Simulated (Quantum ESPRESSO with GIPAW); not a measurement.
# Solid-state NMR of KOH by GIPAW, part 2 of 2

Aim: the magnetic shielding of every site in KOH.

Quantum ESPRESSO with GIPAW; PBEsol.

So far. Step 2 (Ground state): It converged in 39 cycles to an estimated accuracy of 6e-11 Ry, on 18 irreducible k-points.

### 3. Shieldings

Level of this step: DFT, PBEsol, plane-wave PAW (pslibrary 1.0.0 recipes), scalar-relativistic, GIPAW shieldings (Quantum ESPRESSO with GIPAW).

A uniform field breaks periodicity, so gipaw.x applies it as a wave of small q and takes the limit. It solves for the first-order states, builds the induced current and gets the field at each nucleus by Biot–Savart; the PAW spheres add what the smooth waves miss near the nuclei. pawproj makes the reconstruction use the PAW data sets' own projectors.

File nmr.in:

```
&inputgipaw
  job = 'nmr'
  prefix = 'x'
  tmp_dir = './tmp/'
  restart_mode = 'from_scratch'
  verbosity = 'low'
  q_gipaw = 0.01
  spline_ps = .true.
  conv_threshold = 1.0d-11
  use_nmr_macroscopic_shape = .false.
  pawproj(1) = .true.
  pawproj(2) = .true.
  pawproj(3) = .true.
/
```

Started as:

```
$ mpirun -np 4 gipaw.x -in nmr.in > nmr.out
```

Log:

```text
[banner, memory and clock lines left out]
[a note of our patched build left out]

     Parallelizing q-star over 1 images

     IMPORTANT: XC functional enforced from input :
     Exchange-correlation= PBESOL
                           (   1   4  10   8   0   0   0)
     Any further DFT definition will be discarded
     Please, verify this is what you really want

     Check: negative core charge=   -0.000003
[...]
projs nearly linearly dependent: l=0  n1,n2= 1, 2  s=  0.99583929
[...]
projs nearly linearly dependent: l=0  n1,n2= 1, 2  s=  0.99970544
[...]
alpha_pv=     55.9648 eV

     spline_ps is .false., expect some extrapolation errors

     q-space interpolation up to    66.00 Rydberg

     GIPAW job: nmr
     NMR macroscopic correction: no
[...]
Computing the magnetic susceptibility     isolve=0    ethr=  0.1000E-10
     Starting from scratch
     k-point #    1 of    18      pool #  1    cpu time:       1.3
[...]
End of magnetic susceptibility calculation

     f-sum rule (1st term):
           -64.7106          0.0000         -0.0122
             0.0000        -64.6836          0.0000
            -0.0122          0.0000        -64.6398

     f-sum rule (2nd term):
            -0.9804          0.0000          0.0121
             0.0000         -1.0060          0.0000
             0.0121          0.0000         -1.0514

     f-sum rule (should be   -65.6859):
           -65.6911          0.0000         -0.0001
             0.0000        -65.6895          0.0000
            -0.0001          0.0000        -65.6912

[... susceptibilities left out ...]
     Contributions to the NMR chemical shifts: -------------------------------

     Macroscopic shape contribution in ppm:                    0.00
             0.0000          0.0000          0.0000
             0.0000          0.0000          0.0000
             0.0000          0.0000          0.0000

     Core contribution in ppm:

     Atom  1  K   pos: ( -0.023433  0.505137  0.691667)  core sigma:        1192.38
     Atom  2  K   pos: (  0.206125  0.171239  1.147966)  core sigma:        1192.38
     Atom  3  K   pos: (  0.478561  0.162659  0.534755)  core sigma:        1192.38
     Atom  4  K   pos: (  0.249003  0.496557  0.078456)  core sigma:        1192.38
     Atom  5  O   pos: (  0.402742  0.522276  0.882772)  core sigma:         270.50
     Atom  6  O   pos: ( -0.220050  0.188378  0.956861)  core sigma:         270.50
     Atom  7  O   pos: (  0.052386  0.145520  0.343650)  core sigma:         270.50
     Atom  8  O   pos: (  0.675178  0.479418  0.269561)  core sigma:         270.50
     Atom  9  H   pos: (  0.530655  0.415217  0.900891)  core sigma:           0.00
     Atom 10  H   pos: ( -0.347963  0.081319  0.938742)  core sigma:           0.00
     Atom 11  H   pos: ( -0.075527  0.252579  0.325531)  core sigma:           0.00
     Atom 12  H   pos: (  0.803091  0.586477  0.287680)  core sigma:           0.00

     Bare contribution in ppm:

     Atom  1  K   pos: ( -0.023433  0.505137  0.691667)  bare sigma:         112.35
[...]
Atom  2  K   pos: (  0.206125  0.171239  1.147966)  bare sigma:         112.35
[...]
Atom  3  K   pos: (  0.478561  0.162659  0.534755)  bare sigma:         112.35
[...]
Atom  4  K   pos: (  0.249003  0.496557  0.078456)  bare sigma:         112.35
[...]
Atom  5  O   pos: (  0.402742  0.522276  0.882772)  bare sigma:          46.76
[...]
Atom  6  O   pos: ( -0.220050  0.188378  0.956861)  bare sigma:          46.76
[...]
Atom  7  O   pos: (  0.052386  0.145520  0.343650)  bare sigma:          46.76
[...]
Atom  8  O   pos: (  0.675178  0.479418  0.269561)  bare sigma:          46.76
[...]
Atom  9  H   pos: (  0.530655  0.415217  0.900891)  bare sigma:          19.06
[...]
Atom 10  H   pos: ( -0.347963  0.081319  0.938742)  bare sigma:          19.06
[...]
Atom 11  H   pos: ( -0.075527  0.252579  0.325531)  bare sigma:          19.06
[...]
Atom 12  H   pos: (  0.803091  0.586477  0.287680)  bare sigma:          19.06
[...]
Diamagnetic contribution in ppm:

     Atom  1  K   pos: ( -0.023433  0.505137  0.691667)  dia sigma:          -3.54
[...]
Atom  2  K   pos: (  0.206125  0.171239  1.147966)  dia sigma:          -3.54
[...]
Atom  3  K   pos: (  0.478561  0.162659  0.534755)  dia sigma:          -3.54
[...]
Atom  4  K   pos: (  0.249003  0.496557  0.078456)  dia sigma:          -3.54
[...]
Atom  5  O   pos: (  0.402742  0.522276  0.882772)  dia sigma:          17.45
[...]
Atom  6  O   pos: ( -0.220050  0.188378  0.956861)  dia sigma:          17.45
[...]
Atom  7  O   pos: (  0.052386  0.145520  0.343650)  dia sigma:          17.45
[...]
Atom  8  O   pos: (  0.675178  0.479418  0.269561)  dia sigma:          17.45
[...]
Atom 11  H   pos: ( -0.075527  0.252579  0.325531)  dia sigma:           1.00
[...]
Atom 12  H   pos: (  0.803091  0.586477  0.287680)  dia sigma:           1.00
[...]
Paramagnetic contribution in ppm:

     Atom  1  K   pos: ( -0.023433  0.505137  0.691667)  para sigma:        -273.38
[...]
Atom  2  K   pos: (  0.206125  0.171239  1.147966)  para sigma:        -273.38
[...]
Atom  3  K   pos: (  0.478561  0.162659  0.534755)  para sigma:        -273.38
[...]
Atom  4  K   pos: (  0.249003  0.496557  0.078456)  para sigma:        -273.38
[...]
Atom  5  O   pos: (  0.402742  0.522276  0.882772)  para sigma:          51.99
[...]
Atom  6  O   pos: ( -0.220050  0.188378  0.956861)  para sigma:          51.99
[...]
Atom  7  O   pos: (  0.052386  0.145520  0.343650)  para sigma:          51.99
[...]
Atom  8  O   pos: (  0.675178  0.479418  0.269561)  para sigma:          51.99
[...]
Atom  9  H   pos: (  0.530655  0.415217  0.900891)  para sigma:           0.00
[...]
Atom 10  H   pos: ( -0.347963  0.081319  0.938742)  para sigma:           0.00
[...]
Atom 11  H   pos: ( -0.075527  0.252579  0.325531)  para sigma:           0.00
[...]
Atom 12  H   pos: (  0.803091  0.586477  0.287680)  para sigma:           0.00
[...]
Paramagnetic US occ-occ contribution in ppm:

     Atom  1  K   pos: ( -0.023433  0.505137  0.691667)  para_oo sigma:          -0.71
[...]
Atom  2  K   pos: (  0.206125  0.171239  1.147966)  para_oo sigma:          -0.71
[...]
Atom  3  K   pos: (  0.478561  0.162659  0.534755)  para_oo sigma:          -0.71
[...]
Atom  4  K   pos: (  0.249003  0.496557  0.078456)  para_oo sigma:          -0.71
[...]
Atom  5  O   pos: (  0.402742  0.522276  0.882772)  para_oo sigma:           0.22
[...]
Atom  6  O   pos: ( -0.220050  0.188378  0.956861)  para_oo sigma:           0.22
[...]
Atom  7  O   pos: (  0.052386  0.145520  0.343650)  para_oo sigma:           0.22
[...]
Atom  8  O   pos: (  0.675178  0.479418  0.269561)  para_oo sigma:           0.22
[...]
Atom  9  H   pos: (  0.530655  0.415217  0.900891)  para_oo sigma:           0.00
[...]
Atom 10  H   pos: ( -0.347963  0.081319  0.938742)  para_oo sigma:           0.00
[...]
Atom 11  H   pos: ( -0.075527  0.252579  0.325531)  para_oo sigma:           0.00
[...]
Atom 12  H   pos: (  0.803091  0.586477  0.287680)  para_oo sigma:           0.00
[...]
Paramagnetic US L_R Q_R contribution in ppm:

     Atom  1  K   pos: ( -0.023433  0.505137  0.691667)  para_lq sigma:         103.80
[...]
Atom  2  K   pos: (  0.206125  0.171239  1.147966)  para_lq sigma:         103.80
[...]
Atom  3  K   pos: (  0.478561  0.162659  0.534755)  para_lq sigma:         103.80
[...]
Atom  4  K   pos: (  0.249003  0.496557  0.078456)  para_lq sigma:         103.80
[...]
Atom  5  O   pos: (  0.402742  0.522276  0.882772)  para_lq sigma:        -215.80
[...]
Atom  6  O   pos: ( -0.220050  0.188378  0.956861)  para_lq sigma:        -215.80
[...]
Atom  7  O   pos: (  0.052386  0.145520  0.343650)  para_lq sigma:        -215.80
[...]
Atom  8  O   pos: (  0.675178  0.479418  0.269561)  para_lq sigma:        -215.80
[...]
Atom  9  H   pos: (  0.530655  0.415217  0.900891)  para_lq sigma:           0.00
[...]
Atom 10  H   pos: ( -0.347963  0.081319  0.938742)  para_lq sigma:           0.00
[...]
Atom 11  H   pos: ( -0.075527  0.252579  0.325531)  para_lq sigma:           0.00
[...]
Atom 12  H   pos: (  0.803091  0.586477  0.287680)  para_lq sigma:           0.00
[...]
Total NMR chemical shifts in ppm: ---------------------------------------
     (adopting the Simpson convention for anisotropy and asymmetry)-----------

     Atom  1  K   pos: ( -0.023433  0.505137  0.691667)  Total sigma:        1130.90
          1125.4719          5.1972         -2.8634
            -0.7127       1129.2681         -8.6278
            -2.1788         -6.4109       1137.9654

     K       1    anisotropy:     18.04    eta:    0.1117
[...]
Atom  2  K   pos: (  0.206125  0.171239  1.147966)  Total sigma:        1130.90
[... its tensor is left out ...]
     Atom  3  K   pos: (  0.478561  0.162659  0.534755)  Total sigma:        1130.90
[... its tensor is left out ...]
     Atom  4  K   pos: (  0.249003  0.496557  0.078456)  Total sigma:        1130.90
[... its tensor is left out ...]
     Atom  5  O   pos: (  0.402742  0.522276  0.882772)  Total sigma:         171.12
           165.8649         21.5662         -4.7419
            19.5523        178.3262          0.5923
            -5.4674          2.0943        169.1753

     O       5    anisotropy:     33.92    eta:    0.9215
[...]
Atom  6  O   pos: ( -0.220050  0.188378  0.956861)  Total sigma:         171.12
[... its tensor is left out ...]
     Atom  7  O   pos: (  0.052386  0.145520  0.343650)  Total sigma:         171.12
[... its tensor is left out ...]
     Atom  8  O   pos: (  0.675178  0.479418  0.269561)  Total sigma:         171.12
[... its tensor is left out ...]
     Atom  9  H   pos: (  0.530655  0.415217  0.900891)  Total sigma:          20.06
            23.9220        -10.0749          2.0731
            -9.2044         22.4575         -1.1870
             1.8711         -1.1709         13.7889

     H       9    anisotropy:     19.59    eta:    0.0724
[...]
Atom 10  H   pos: ( -0.347963  0.081319  0.938742)  Total sigma:          20.06
[... its tensor is left out ...]
     Atom 11  H   pos: ( -0.075527  0.252579  0.325531)  Total sigma:          20.06
[... its tensor is left out ...]
     Atom 12  H   pos: (  0.803091  0.586477  0.287680)  Total sigma:          20.06
[... its tensor is left out ...]
```

The job ended after 13 min (4 MPI ranks of Arm Neoverse V1, shared host; peak memory 0.6 GiB; 53 min of CPU time).

The f-sum rule is met to 0.0053 of 65.7 (0.008 %). Converged shieldings require that this miss be small, but a small miss does not prove them.

From the symmetric part of each tensor, with principal values σ11 ≤ σ22 ≤ σ33: σ_iso is their mean, the span is σ33 − σ11 and the skew 3(σ_iso − σ22)/span. (gipaw.x prints an anisotropy in another convention.)

| site | atom no. | atoms in cell | σ_iso (ppm) | span (ppm) | skew |
| --- | --- | --- | --- | --- | --- |
| K | 1 | 4 | 1130.9 | 18.7 | 0.86 |
| O | 5 | 4 | 171.1 | 44.3 | 0.06 |
| H | 9 | 4 | 20.06 | 20.07 | 0.91 |

The macroscopic shape term is switched off. For a spherical sample the valence susceptibility of this run would add about 8 ppm to every site, a rough estimate, since the susceptibility converges slowly and lacks part of the PAW terms. Differences within the crystal don't depend on it, but shieldings of different compounds can't be compared to better than a few ppm without it.

In this run the largest span is that of O (site symmetry 1), with principal values 149.4, 170.2 and 193.7 ppm. On H the most shielded direction lies along its short bond to O.

17O and 39K also have a quadrupolar coupling here. It is not given: on PAW files the efg job of this gipaw.x leaves out the augmentation charge of neighbouring atoms and can miss by tens of per cent.

### 4. From shieldings to shifts

Spectra are read against a reference compound, and shifts rise as shieldings fall. A slope other than one corrects for the functional's tendency to overstate or understate differences of shielding. For ¹H and ⁷Li, with little paramagnetic shielding, slope and scatter come mostly from geometry, vibration and the shape term.

Reference lines, from the same functional and files: 1H: δ = (29.71 − σ) / 1.204, zero at TMS, fitted to 11 measured values, from Ca(BH4)2, Ca(OH)2, CsH2PO4, LiBH4, LiH, MgH2, NaH, NaOH and NH4H2PO4, with a scatter of 0.61 ppm r.m.s., with σ taken with the shape term of a sphere (8.5 ppm here). Kinds of site that fitted badly were split off after the misses were seen, so the scatter is that of the points kept.

Covalently bonded atoms count as neighbours within 1.18 times the sum of their radii. Otherwise a cation's neighbours lie within 1.2 times its shortest bond (1.3 for large cations, each anion's radius taken off where they differ), and an anion's are the cations that count it.

| site | atom no. | atoms in cell | surroundings | bonds (Å) | δ_iso (ppm) |
| --- | --- | --- | --- | --- | --- |
| K | 1 | 4 | KO6 | 2.70 to 3.07 | - |
| O | 5 | 4 | hydroxyl; 7 neighbours | 0.99 to 3.07 | - |
| H | 9 | 4 | bound to O, H bond to O at 2.02 Å | 0.990 | 0.98 |

Simulated spectrum, 1H MAS at 62.5 kHz, 16.4 T (698.3 MHz), lines broadened by 0.5 ppm; rigid lattice, with dipolar and J couplings left out: a single narrow line at 0.98 ppm.

### 5. What came out

```
1H shift                         : 0.98 ppm
17O shielding without shape term : 171.1 ppm
39K shielding without shape term : 1130.9 ppm
```

1H has one site (bound to O, H bond to O at 2.02 Å), with isotropic shift 0.98 ppm. No sound run at another cutoff or mesh is at hand, so convergence rests on the f-sum rule and on experience with these files. Hydrogen's values are less sure: spans of ¹H carry errors of some ppm on PAW files, the bulk susceptibility matters on its narrow scale, and it is treated as a fixed classical nucleus at 0 K. This build of gipaw.x prints that it is not audited and that its numbers are no references by themselves. It also reports spline_ps as false although the input sets it; why was not traced.

[Banner, clock, file and message-heading lines were taken out of the pw.x and gipaw.x logs.]

[Logs are printed without paths, hosts, clocks, repeated set-up lines and the standing remarks that a program may print on its own settings, such as how far it seeks lower states.]

[Hosts, paths, dates, database ids (printed as entryN), source tags and the programs' standing remarks are cut or masked in the printed files.]

[Where no reference line passes its bar on scatter, no shift is given, so a measured shift of this compound may stand uncompared.]

[This study's Quantum ESPRESSO runs used a patched development version (8.0dev).]
